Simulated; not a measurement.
## Charge state +2 of Cu_i (void) in CaO (Fm-3m)

How does the lattice of CaO (Fm-3m) respond to Cu_i (void) at charge +2, and which states lie at the filling edge? The model is a cell of 54 host atoms with 1 Cu put in.

Method: plane-wave PAW DFT, r2SCAN; relaxation and single points of a defect supercell at fixed charge in a uniform background.

### 1. Starting point

The cell holds 55 atoms: 27 Ca, 27 O and 1 Cu. Cell: a = 10.173 Å, b = 10.173 Å, c = 10.173 Å, α = 60.0°, β = 60.0°, γ = 60.0°. It derives from CaO (space group Fm-3m). Nearest the centre at fractional (0.083, 0.750, 0.750): Cu55 at 0.00 Å, O54 at 2.08 Å, Ca17 at 2.08 Å, Ca5 at 2.08 Å, O16 at 2.08 Å, O12 at 2.08 Å, Ca13 at 2.08 Å, Ca35 at 2.08 Å. The cell carries charge +2.

Structure file:

```xyz
55
Lattice="0.0000 7.1931 7.1931 7.1931 0.0000 7.1931 7.1931 7.1931 0.0000" Properties=species:S:1:pos:R:3 pbc="T T T"
Ca    0.0000    0.0000    0.0000
O     2.3977    2.3977    2.3977
Ca    2.3977    2.3977    0.0000
O     4.7954    4.7954    2.3977
Ca    4.7954    4.7954    0.0000
O     7.1931    7.1931    2.3977
Ca    2.3977    0.0000    2.3977
O     4.7954    2.3977    4.7954
Ca    4.7954    2.3977    2.3977
O     7.1931    4.7954    4.7954
Ca    7.1931    4.7954    2.3977
O     9.5908    7.1931    4.7954
Ca    4.7954    0.0000    4.7954
O     7.1931    2.3977    7.1931
Ca    7.1931    2.3977    4.7954
O     9.5908    4.7954    7.1931
Ca    9.5908    4.7954    4.7954
O    11.9885    7.1931    7.1931
Ca    0.0000    2.3977    2.3977
O     2.3977    4.7954    4.7954
Ca    2.3977    4.7954    2.3977
O     4.7954    7.1931    4.7954
Ca    4.7954    7.1931    2.3977
O     7.1931    9.5908    4.7954
Ca    2.3977    2.3977    4.7954
O     4.7954    4.7954    7.1931
Ca    4.7954    4.7954    4.7954
O     7.1931    7.1931    7.1931
Ca    7.1931    7.1931    4.7954
O     9.5908    9.5908    7.1931
Ca    4.7954    2.3977    7.1931
O     7.1931    4.7954    9.5908
Ca    7.1931    4.7954    7.1931
O     9.5908    7.1931    9.5908
Ca    9.5908    7.1931    7.1931
O    11.9885    9.5908    9.5908
Ca    0.0000    4.7954    4.7954
O     2.3977    7.1931    7.1931
Ca    2.3977    7.1931    4.7954
O     4.7954    9.5908    7.1931
Ca    4.7954    9.5908    4.7954
O     7.1931   11.9885    7.1931
Ca    2.3977    4.7954    7.1931
O     4.7954    7.1931    9.5908
Ca    4.7954    7.1931    7.1931
O     7.1931    9.5908    9.5908
Ca    7.1931    9.5908    7.1931
O     9.5908   11.9885    9.5908
Ca    4.7954    4.7954    9.5908
O     7.1931    7.1931   11.9885
Ca    7.1931    7.1931    9.5908
O     9.5908    9.5908   11.9885
Ca    9.5908    9.5908    9.5908
O    11.9885   11.9885   11.9885
Cu   10.7896    5.9942    5.9942
```

The host's dielectric constants go in as inputs: 3.85 for the electrons alone, 16.67 with the ions, computed on the host (DFPT, PBEsol, on the r2SCAN cell), and a cell off the functional's own equilibrium shifts the ionic part.

The cell's shortest repeat is 10.2 Å.

The total moment is held at 1 μB.

### 2. Geometry, r2SCAN

Random displacements of about 0.05 Å break the site symmetry at the start, so that the relaxation can reach a distorted minimum if there is one. Forces are taken at one point at (¼, ¼, ¼). The cell holds 2 electrons fewer than the neutral one, with a uniform background that keeps it neutral on the whole. The electron count is odd, so at least one spin is unpaired; this run locks the moment at 1 μB.

qp2_M1.relax/input.yaml reads:

```yaml
crystal:
  lattice:
    - [0.0, 2.39769239, 2.39769239]
    - [2.39769239, 0.0, 2.39769239]
    - [2.39769239, 2.39769239, 0.0]
  atoms:
    - { symbol: Ca, position: [0.0, 0.0, 0.0] }
    - { symbol: O, position: [0.5, 0.5, 0.5] }
  supercell: [3, 3, 3]
  defects: [{ interstitial: { symbol: Cu, position: [0.083333, 0.75, 0.75] } }]
total_charge: 2
basis:
  ecutwfc: 500
  xc_grid: 2
hamiltonian:
  xc: r2scan
  pseudopotentials: { kind: paw, paw: { folder: soft_1 } }
kpoints:
  mp_grid: { grid: [1, 1, 1], shift: [0.25, 0.25, 0.25] }
magnetization:
  spin_polarized: true
  initial_magnetization: 1
  spin_locking: { lock_magnetization: hard }
scf:
  occupations: { method: fixed }
  max_iter: 80
output:
  forces: true
  charged_corrections: { epsilon: 3.85, static_epsilon: 16.67 }
relax:
  f_tol: 0.02
  max_steps: 80
  random_displacement: { amplitude: 0.05, seed: 772 }
checkpoint:
  write: "../qp2_M1.relax.run"
  compress: false
  write_wavefunctions: true
  write_every: 100000
```

Launch:

```bash
$ dft run input.yaml --threads 4 --pin off --max-ram 15073MiB --backend cpu --events-out ev --progress --plain --runs-dir out
```

Numbers of over 12 decimals in the logs are rounded to 6 here.

Output:

```text
[... repeated set-up lines and file paths are left out, and long positions are rounded to six places ...]
Warning: This run holds its total moment fixed (magnetization.spin_locking.lock_magnetization: hard) and mixes its density by anderson or broyden (scf.mixing.algorithm, typed or taken by auto). [...]
Engine: dft, x86_64-unknown-linux-gnu
Pseudopotentials: kind: paw
Pseudopotential: Ca, paw, valence charge 10, recommended cutoff 500 eV (meta_gga), soft_1/Ca.paw
Pseudopotential: O, paw, valence charge 6, recommended cutoff 500 eV (meta_gga), soft_1/O.paw
Pseudopotential: Cu, paw, valence charge 19, recommended cutoff 500 eV (meta_gga), soft_1/Cu.paw
Functional definition: r2SCAN
  parameter k0 = 0.174
  parameter k1 = 0.065
  parameter a1 = 4.9479
  exchange = r2scan_x(k0 = k0, k1 = k1, a1 = a1)
  correlation = r2scan_c
Crystal: 55 atoms, lattice volume = 744.345 Å³
Basis set: ecut = 500 eV, 18883 PW (Γ), exchange–correlation on 150×150×150 points (8 copies of the dense FFT grid, shifted against one another)
Bands: 280, of which v1, the nominal top of the filled ones, is band 225 counted from 1 (224 counted from 0)
Symmetry: 1 space group operations
k-points: 1
Non-local potential: Ca, projectors of the file, l = 0: 3, l = 1: 2, l = 2: 2
Non-local potential: O, projectors of the file, l = 0: 2, l = 1: 2, l = 2: 1
Non-local potential: Cu, projectors of the file, l = 0: 3, l = 1: 2, l = 2: 3, l = 3: 1
PAW form: soft (Blöchl's): semilocal exchange-correlation on the pseudo side does not see the compensation charge
PAW frozen core: Ca, regenerated for the run's functional (the file was generated under x = pbe(κ = 0.804, μ = 0.219515), c = pbe(β = 0.066725))
PAW frozen core: O, regenerated for the run's functional (the file was generated under x = pbe(κ = 0.804, μ = 0.219515), c = pbe(β = 0.066725))
PAW frozen core: Cu, regenerated for the run's functional (the file was generated under x = pbe(κ = 0.804, μ = 0.219515), c = pbe(β = 0.066725))
PAW one-centre angular grid: Ca, 302 points (default); XC on 160 Gauss nodes
PAW one-centre angular grid: O, 302 points (default); XC on 160 Gauss nodes
PAW one-centre angular grid: Cu, 590 points (default); XC on 160 Gauss nodes
Initial density: superposition of atomic densities (chi_scale 0.1, normalization cell, long waves kept (reshape's long-wave potential 0.04 eV rms))
Starting moments: Σ|m| = 1 μB on 55 of 55 sites
Initial wavefunctions: pseudopotential atomic-orbital guess
Functional: x = r2scan, c = r2scan; τ floored in thin density (d = 2e-4 eV/Å³)
SCF iter   1: F=—  HF=-71286.594697 eV  |F-HF|=—  |Δ(HF+E_count)|=         —  Δρ=4.51e-2 (↑4.26e-2 ↓4.51e-2)  dr2=5.21e1  dr2_τ=3.39e-1  dr2_m=4.87e-2  M=1.000 μB ∫|m|=1.050 μB  β_m=1.20  ethr=3.10e-3  ⟨swp⟩=6.0  Hψ=1723  notcnv=0  defer=104
preconditioner: auto → Resta (q_TF=auto, 2.508 Å⁻¹)  ε∞=3.2  [insulator: Δε(μ)=0.007 eV  Ē_g=17.971 eV  n_scr=180 (ndim 8)  ℏωp=26.8 eV  f_vac=0.000  ε∞_Penn≈3.2]
spin=Collinear: Resta preconditioning applied to the charge; magnetization (m = ρ↑ − ρ↓) channel mixes plain (no charge-response kernel on spin).
SCF iter   2: F=—  HF=-71280.387020 eV  |F-HF|=—  |Δ(HF+E_count)|=    6.21e0  Δρ=2.04e-2 (↑2.04e-2 ↓2.04e-2)  dr2=1.30e1  dr2_τ=2.03e-1  dr2_m=2.31e-3  M=1.000 μB ∫|m|=1.189 μB  β_m=1.20  ethr=3.10e-3  ⟨swp⟩=4.0  Hψ=1052  notcnv=0  defer=102  κ⁻¹=1.0e0(r=1)
SCF iter   3: F=—  HF=-71279.449464 eV  |F-HF|=—  |Δ(HF+E_count)|=   9.38e-1  Δρ=1.26e-2 (↑1.25e-2 ↓1.26e-2)  dr2=5.30e0  dr2_τ=5.19e-2  dr2_m=2.07e-3  M=1.000 μB ∫|m|=1.224 μB  β_m=1.20  ethr=2.91e-3  ⟨swp⟩=4.0  Hψ=910  notcnv=0  defer=104  κ⁻¹=5.1e-2(r=2)
SCF iter   4: F=—  HF=-71280.383753 eV  |F-HF|=—  |Δ(HF+E_count)|=   9.34e-1  Δρ=6.10e-3 (↑5.44e-3 ↓6.10e-3)  dr2=7.93e-1  dr2_τ=1.31e-2  dr2_m=1.09e-2  M=1.000 μB ∫|m|=1.248 μB  β_m=1.20  ethr=1.18e-3  ⟨swp⟩=3.0  Hψ=1050  notcnv=0  defer=102  κ⁻¹=2.0e-2(r=3)
SCF iter   5: F=—  HF=-71280.568884 eV  |F-HF|=—  |Δ(HF+E_count)|=   1.85e-1  Δρ=3.54e-3 (↑3.46e-3 ↓3.54e-3)  dr2=2.28e-1  dr2_τ=5.36e-3  dr2_m=8.04e-4  M=1.000 μB ∫|m|=1.254 μB  β_m=1.20  ethr=1.77e-4  ⟨swp⟩=3.0  Hψ=636  notcnv=0  defer=107  κ⁻¹=2.5e-3(r=4)
SCF iter   6: F=—  HF=-71280.619083 eV  |F-HF|=—  |Δ(HF+E_count)|=   5.02e-2  Δρ=2.53e-3 (↑1.60e-3 ↓2.53e-3)  dr2=7.78e-2  dr2_τ=1.99e-3  dr2_m=6.83e-3  M=1.000 μB ∫|m|=1.254 μB  β_m=1.20  ethr=5.09e-5  ⟨swp⟩=3.0  Hψ=592  notcnv=0  defer=107  κ⁻¹=1.5e-3(r=5)
SCF iter   7: F=—  HF=-71280.624577 eV  |F-HF|=—  |Δ(HF+E_count)|=   5.49e-3  Δρ=1.42e-3 (↑1.13e-3 ↓1.42e-3)  dr2=3.36e-2  dr2_τ=6.23e-4  dr2_m=7.52e-4  M=1.000 μB ∫|m|=1.254 μB  β_m=1.20  ethr=1.73e-5  ⟨swp⟩=2.0  Hψ=566  notcnv=0  defer=107  κ⁻¹=3.9e-4(r=6)
SCF iter   8: F=—  HF=-71280.630463 eV  |F-HF|=—  |Δ(HF+E_count)|=   5.89e-3  Δρ=7.86e-4 (↑3.48e-4 ↓7.86e-4)  dr2=6.68e-3  dr2_τ=1.86e-4  dr2_m=8.75e-4  M=1.000 μB ∫|m|=1.257 μB  β_m=1.20  ethr=7.48e-6  ⟨swp⟩=3.0  Hψ=653  notcnv=0  defer=107  κ⁻¹=5.4e-5(r=7)
SCF iter   9: F=—  HF=-71280.632560 eV  |F-HF|=—  |Δ(HF+E_count)|=   2.10e-3  Δρ=2.98e-4 (↑2.40e-4 ↓2.98e-4)  dr2=8.33e-4  dr2_τ=3.22e-5  dr2_m=2.57e-5  M=1.000 μB ∫|m|=1.254 μB  β_m=1.20  ethr=1.49e-6  ⟨swp⟩=2.0  Hψ=772  notcnv=0  defer=107  κ⁻¹=1.2e-5(r=8)
SCF iter  10: F=—  HF=-71280.633248 eV  |F-HF|=—  |Δ(HF+E_count)|=   6.87e-4  Δρ=1.88e-4 (↑1.64e-4 ↓1.88e-4)  dr2=3.52e-4  dr2_τ=1.13e-5  dr2_m=5.26e-6  M=1.000 μB ∫|m|=1.254 μB  β_m=1.20  ethr=1.86e-7  ⟨swp⟩=2.5  Hψ=781  notcnv=0  defer=107  κ⁻¹=1.4e-5(r=8)
SCF iter  11: F=—  HF=-71280.633530 eV  |F-HF|=—  |Δ(HF+E_count)|=   2.82e-4  Δρ=1.10e-4 (↑6.98e-5 ↓1.10e-4)  dr2=9.67e-5  dr2_τ=1.42e-6  dr2_m=4.62e-6  M=1.000 μB ∫|m|=1.254 μB  β_m=1.20  ethr=7.85e-8  ⟨swp⟩=2.0  Hψ=899  notcnv=0  defer=107  κ⁻¹=1.1e-5(r=8)
SCF iter  12: F=—  HF=-71280.633548 eV  |F-HF|=—  |Δ(HF+E_count)|=   1.80e-5  Δρ=8.45e-5 (↑4.90e-5 ↓8.45e-5)  dr2=5.19e-5  dr2_τ=2.86e-7  dr2_m=2.41e-6  M=1.000 μB ∫|m|=1.254 μB  β_m=1.20  ethr=2.15e-8  ⟨swp⟩=2.0  Hψ=652  notcnv=0  defer=107  κ⁻¹=1.9e-5(r=8)
SCF iter  13: F=—  HF=-71280.633558 eV  |F-HF|=—  |Δ(HF+E_count)|=   9.53e-6  Δρ=8.19e-5 (↑4.54e-5 ↓8.19e-5)  dr2=4.63e-5  dr2_τ=2.59e-7  dr2_m=2.60e-6  M=1.000 μB ∫|m|=1.254 μB  β_m=1.20  ethr=1.16e-8  ⟨swp⟩=2.0  Hψ=652  notcnv=0  defer=107  κ⁻¹=1.1e-5(r=8)
SCF iter  14: F=—  HF=-71280.633565 eV  |F-HF|=—  |Δ(HF+E_count)|=   7.32e-6  Δρ=7.93e-5 (↑4.42e-5 ↓7.93e-5)  dr2=4.35e-5  dr2_τ=1.97e-7  dr2_m=2.28e-6  M=1.000 μB ∫|m|=1.254 μB  β_m=1.20  ethr=1.03e-8  ⟨swp⟩=2.0  Hψ=554  notcnv=0  defer=107  κ⁻¹=5.3e-6(r=8)
[...]
SCF iter   5: F=—  HF=-71285.353827 eV  |F-HF|=—  |Δ(HF+E_count)|=   5.76e-6  Δρ=1.69e-5 (↑1.45e-5 ↓1.69e-5)  dr2=3.34e-6  dr2_τ=6.67e-8  dr2_m=4.80e-8  M=1.000 μB ∫|m|=1.157 μB  β_m=1.20  ethr=2.74e-9  ⟨swp⟩=2.0  Hψ=911  notcnv=0  defer=98  κ⁻¹=8.7e-4(r=4)
SCF iter   6: F=—  HF=-71285.353830 eV  |F-HF|=—  |Δ(HF+E_count)|=   2.95e-6  Δρ=1.15e-5 (↑7.91e-6 ↓1.15e-5)  dr2=1.06e-6  dr2_τ=1.54e-8  dr2_m=3.48e-8  M=1.000 μB ∫|m|=1.158 μB  β_m=1.20  ethr=7.44e-10  ⟨swp⟩=2.0  Hψ=911  notcnv=0  defer=98  κ⁻¹=1.4e-4(r=5)
SCF iter   7: F=—  HF=-71285.353832 eV  |F-HF|=—  |Δ(HF+E_count)|=   2.04e-6  Δρ=8.51e-6 (↑5.65e-6 ↓8.51e-6)  dr2=3.94e-7  dr2_τ=4.66e-9  dr2_m=1.72e-8  M=1.000 μB ∫|m|=1.158 μB  β_m=1.20  ethr=2.36e-10  ⟨swp⟩=2.0  Hψ=911  notcnv=0  defer=98  κ⁻¹=3.5e-5(r=6)
SCF iter   8: F=—  HF=-71285.353833 eV  |F-HF|=—  |Δ(HF+E_count)|=   1.07e-6  Δρ=7.22e-6 (↑4.81e-6 ↓7.22e-6)  dr2=2.73e-7  dr2_τ=2.70e-9  dr2_m=1.17e-8  M=1.000 μB ∫|m|=1.158 μB  β_m=1.20  ethr=8.78e-11  ⟨swp⟩=2.0  Hψ=911  notcnv=0  defer=98  κ⁻¹=8.3e-6(r=7)
SCF iter   9: F=—  HF=-71285.353835 eV  |F-HF|=—  |Δ(HF+E_count)|=   1.51e-6  Δρ=5.16e-6 (↑3.30e-6 ↓5.16e-6)  dr2=1.43e-7  dr2_τ=1.23e-9  dr2_m=7.21e-9  M=1.000 μB ∫|m|=1.158 μB  β_m=1.20  ethr=6.08e-11  ⟨swp⟩=3.0  Hψ=1081  notcnv=0  defer=98  κ⁻¹=3.3e-6(r=8)
SCF iter  10: F=—  HF=-71285.353836 eV  |F-HF|=—  |Δ(HF+E_count)|=   7.83e-7  Δρ=3.67e-6 (↑2.47e-6 ↓3.67e-6)  dr2=8.09e-8  dr2_τ=9.32e-10  dr2_m=3.29e-9  M=1.000 μB ∫|m|=1.158 μB  β_m=1.20  ethr=2.23e-11  ⟨swp⟩=4.0  Hψ=1637  notcnv=0  κ⁻¹=6.5e-5(r=8)
SCF iter  11: F=-71285.353836 eV  HF=-71285.353836 eV  |F-HF|=4.71e-8  |Δ(HF+E_count)|=   4.77e-7  Δρ=1.93e-6 (↑1.43e-6 ↓1.93e-6)  dr2=2.61e-8  dr2_τ=4.08e-10  dr2_m=8.26e-10  M=1.000 μB ∫|m|=1.158 μB  ethr=1.80e-11  ⟨swp⟩=4.0  Hψ=1637  notcnv=0
SCF 20 converged in 11 iterations: F = -71285.353836 eV  dr2 = 2.61e-8
relax step  20: F+E_penalty+E_count = -71285.35383620 eV  Δ(F+E_penalty+E_count) = -4.196e-4 eV  max|allowed force component| = 8.613e-3 eV/Å  Δτ_max = 0.0062 Å  (11 SCF iters, accepted)
NSCF: frozen V_eff on 1 k-points
the band table was solved once a step of the walk had ended and its energy, with any forces and stress, was formed, with the checks that follow a solve (2514 applications of the Hamiltonian). They found nothing against the state; [...]
iter 1 solved again at ethr=5.81e-12 eV; its pass at ethr=3.10e-3 eV (dr2=2.61e-8 eV) is discarded
SCF iter   1: F=—  HF=-71285.353836 eV  |F-HF|=—  |Δ(HF+E_count)|=         —  Δρ=1.93e-6 (↑1.43e-6 ↓1.93e-6)  dr2=2.60e-8  dr2_τ=4.08e-10  dr2_m=8.26e-10  M=1.000 μB ∫|m|=1.158 μB  β_m=1.20  ethr=5.81e-12  ⟨swp⟩=1.0  Hψ=1554  notcnv=0
SCF iter   2: F=-71285.353836 eV  HF=-71285.353836 eV  |F-HF|=3.96e-8  |Δ(HF+E_count)|=   2.44e-8  Δρ=1.72e-6 (↑1.21e-6 ↓1.72e-6)  dr2=1.89e-8  dr2_τ=2.51e-10  dr2_m=5.76e-10  M=1.000 μB ∫|m|=1.158 μB  ethr=5.80e-12  ⟨swp⟩=3.0  Hψ=1243  notcnv=0
SCF 21 converged in 2 iterations: F = -71285.353836 eV  dr2 = 1.89e-8
NSCF: frozen V_eff on 1 k-points
the band table was solved once a step of the walk had ended and its energy, with any forces and stress, was formed, with the checks that follow a solve (1803 applications of the Hamiltonian). They found nothing against the state; [...]
SCF converged after 2 iterations
Stability not checked: this state was not tested for a lower state beside it, because the mixer in use, unlike msr1, does not test its closes by its own steps (another_mixer; see scf.mixing.algorithm and scf.lower_state_search)
Magnetization: 1.0000 μB (225.0000 up, 224.0000 down)
Absolute magnetization: 1.1544 μB (∫|ρ↑−ρ↓|, with the PAW one-centre terms)
Spin contamination: 0.0037 ħ² per cell (⟨S²⟩ above its minimum at these occupations)
Per-site moments (μB) at R_I (Å): [(0.000193414, 0.981732), (-9.155643008515445e-5, 0.984988), (-0.000504978, 0.973779), [... 52 left out ...]
Free energy (F): -71285.353836 eV
Harris-Foulkes:  -71285.353836 eV  (|F-HF|=3.96e-8)
Internal energy: -71285.353836 eV  (E = F + TS)
E sigma→0 (E₀):  -71285.353836 eV
Fermi energy:    7.907114 (↑ 7.758814, ↓ 7.907114) eV
--- Per-component energies (eV) ---
  E_band       = -3472.377760
  E_kinetic    = 11768.744187
  E_local      = -30988.473734  (includes V_loc(G=0)·N_el)
  E_nonlocal   = 4713.300973
  E_hartree    = 11098.663387
  E_xc         = -5453.551800
  E_vxc        = -7767.033693  (∫ρ·V_xc dr)
  E_paw        = -29795.479629  (= ΣΔE_a)
  E_vpaw       = -3873.162428  (= ΣTr[D̂ρ^β])
  E_aug_tail   = 0.007610  (compensation charges beyond the density's cutoff)
  E_vtau       = 476.912995  (kinetic-family band-sum trace: ∫τ·v_τ [+ j·A + Jᵃ·Aᵃ] dr)
  E_ewald      = -32621.443344
  E_core_change = -7.121487  (= ΣΔE_core)
  E_smearing   = -0.000000  (= −TS)
  E_closure    = 0.000000  (closes the sum)
  E_deformation_potential = 39.345513  (in the stress; not in F)
  Σ components = -71285.353836   (vs F -71285.353836, Δ=0.00e0)
--- Forces (eV/Å), atoms counted from 1 ---
  atom   1  Ca     0.00091790     0.00317479     0.00109579
  atom   2  O      0.00079011     0.00014997     0.00215495
  [... 2 atoms left out ...]
  atom   5  Ca    -0.00225476     0.00489619    -0.00476072
  [... 6 atoms left out ...]
  atom  12  O      0.00731667    -0.00309918     0.00662477
  atom  13  Ca    -0.00036371     0.00121321     0.00205081
  [... 2 atoms left out ...]
  atom  16  O      0.00374605     0.00571331    -0.00487136
  atom  17  Ca     0.00594102     0.00405553     0.00422605
  atom  18  O      0.00033278     0.00112686    -0.00141120
  [... 16 atoms left out ...]
  atom  35  Ca     0.00378539    -0.00371031    -0.00147644
  [... 12 atoms left out ...]
  atom  48  O     -0.00032579    -0.00100290     0.00069804
  [... 5 atoms left out ...]
  atom  54  O     -0.00214925     0.00079868     0.00518190
  atom  55  Cu    -0.00638955    -0.00784830     0.00118975
  max |Σ_I F_I| component: 4.27e-2 eV/Å
--- Charged-cell corrections in eV (Makov–Payne, q = +2.000 e, ε = 16.670) ---
  F (periodic)     = -71285.353836  (uncorrected; the corrections below are reported, never added to it)
  E_corr1          = +0.550589  (monopole, q²α_M/2εL)
  F Makov-Payne    = -71284.803247  (F + E_corr1; no measured alignment; for a localised charge, not one spread in a band: unchecked)
  no potential alignment in this run, which stands beside a crystal: run the host's input off dft write-host-input, and read the two finished runs by dft place-levels (neither reads a slab, a wire or a sheet, whose cell leaves a vacuum)
--- Band table (eV) ---
  k-point 0 ↑: bands = ["-108.5854", "-64.9057", "-64.5430", "-63.7954", [... 272 left out ...] "16.0916", "16.1593", "16.1682", "16.2368"]
  k-point 0 ↓: bands = ["-107.7138", "-63.6448", "-63.6091", "-63.4740", [... 272 left out ...] "16.0920", "16.1650", "16.1709", "16.2421"]
--- Relaxed structure (20 steps of the walk, 18 accepted, 0 SCFs on fresh bases) ---
  F+E_penalty+E_count = -71285.35383620 eV   max|allowed force component| = 8.613e-3 eV/Å
  atoms:
    - { symbol: Ca, position: [-0.000237, 0.001339, 0.001555] }
    - { symbol: O, position: [0.166577, 0.167283, 0.167607] }
    [... 2 atoms left out ...]
    - { symbol: Ca, position: [-0.009596, 0.033467, 0.658151] }
    [... 6 atoms left out ...]
    - { symbol: O, position: [0.159053, 0.509991, 0.837491] }
    - { symbol: Ca, position: [-0.009672, 0.657955, 0.033769] }
    [... 2 atoms left out ...]
    - { symbol: O, position: [0.158943, 0.837244, 0.510456] }
    - { symbol: Ca, position: [-0.021881, 0.650909, 0.651096] }
    - { symbol: O, position: [0.166500, 0.826114, 0.826329] }
    [... 16 atoms left out ...]
    - { symbol: Ca, position: [0.377542, 0.655983, 0.656224] }
    [... 12 atoms left out ...]
    - { symbol: O, position: [0.829535, 0.496243, 0.836077] }
    [... 5 atoms left out ...]
    - { symbol: O, position: [0.852979, 0.823580, 0.823931] }
    - { symbol: Cu, position: [0.088764, 0.736378, 0.736871] }
```

The job ended after 16 min (4 threads of Intel Xeon Platinum 8259CL at 2.50GHz (Skylake/Cascade Lake), shared host; peak memory 3.4 GiB).

Relaxation path:

```csv
step,energy less that of the first step (eV),largest force component (eV/Å)
1,0.0000,4.3266
2,-3.5258,1.7635
3,-4.5793,0.5636
4,-4.6253,0.3718
5,-4.6933,0.1097
6,-4.6959,0.0625
7,-4.6979,0.0398
8,-4.6986,0.0281
9,-4.6988,0.0351
10,-4.6994,0.0249
11,-4.6995,0.0340
12,-4.7002,0.0310
13,-4.7048,0.0714
14,-4.7077,0.1186
15,-4.7141,0.1646
16,-4.7073,0.2676
17,-4.7192,0.0388
18,-4.7181,0.0609
19,-4.7198,0.0282
20,-4.7202,0.0086
```

Relaxation steps 16, 18 were tried and not accepted.

The atoms that moved most (Å, from the sites as typed, ahead of the random displacement, the mean shift of all atoms taken out):

```csv
atom,dx,dy,dz,length
Ca17,-0.226,-0.273,-0.273,0.448
Ca35,-0.153,0.239,0.239,0.371
Ca13,0.179,0.169,-0.134,0.281
Ca5,0.178,-0.134,0.170,0.280
Cu55,-0.194,-0.059,-0.061,0.211
O54,-0.139,0.070,0.069,0.170
O18,-0.103,-0.056,-0.055,0.130
O16,0.102,0.016,-0.030,0.108
```

The largest force component ends at 0.0086 eV/Å, within the tolerance of 0.02 eV/Å. The energy fell by 4.72 eV, counted from the randomly displaced start.

Neighbours of Cu55 at the end:

```csv
atom,distance (Å)
O12,1.895
O16,1.895
O54,1.964
O18,2.135
Ca17,2.346
Ca35,2.415
Ca13,2.475
Ca5,2.477
```

(Part 1 of 2 ends here.)

[Logs are printed without paths, hosts, clocks, repeated set-up lines and the standing remarks that a program may print on its own settings, such as how far it seeks lower states.]

[Hosts, paths, dates, database ids (printed as entryN), source tags and the programs' standing remarks are cut or masked in the printed files.]

[A defect's name tells the site on which it was built; relaxed atoms can leave that site.]

[For some hosts the program warned that the k-mesh of the response run may be too coarse for force constants and the static dielectric constant; such warnings are not shown here.]
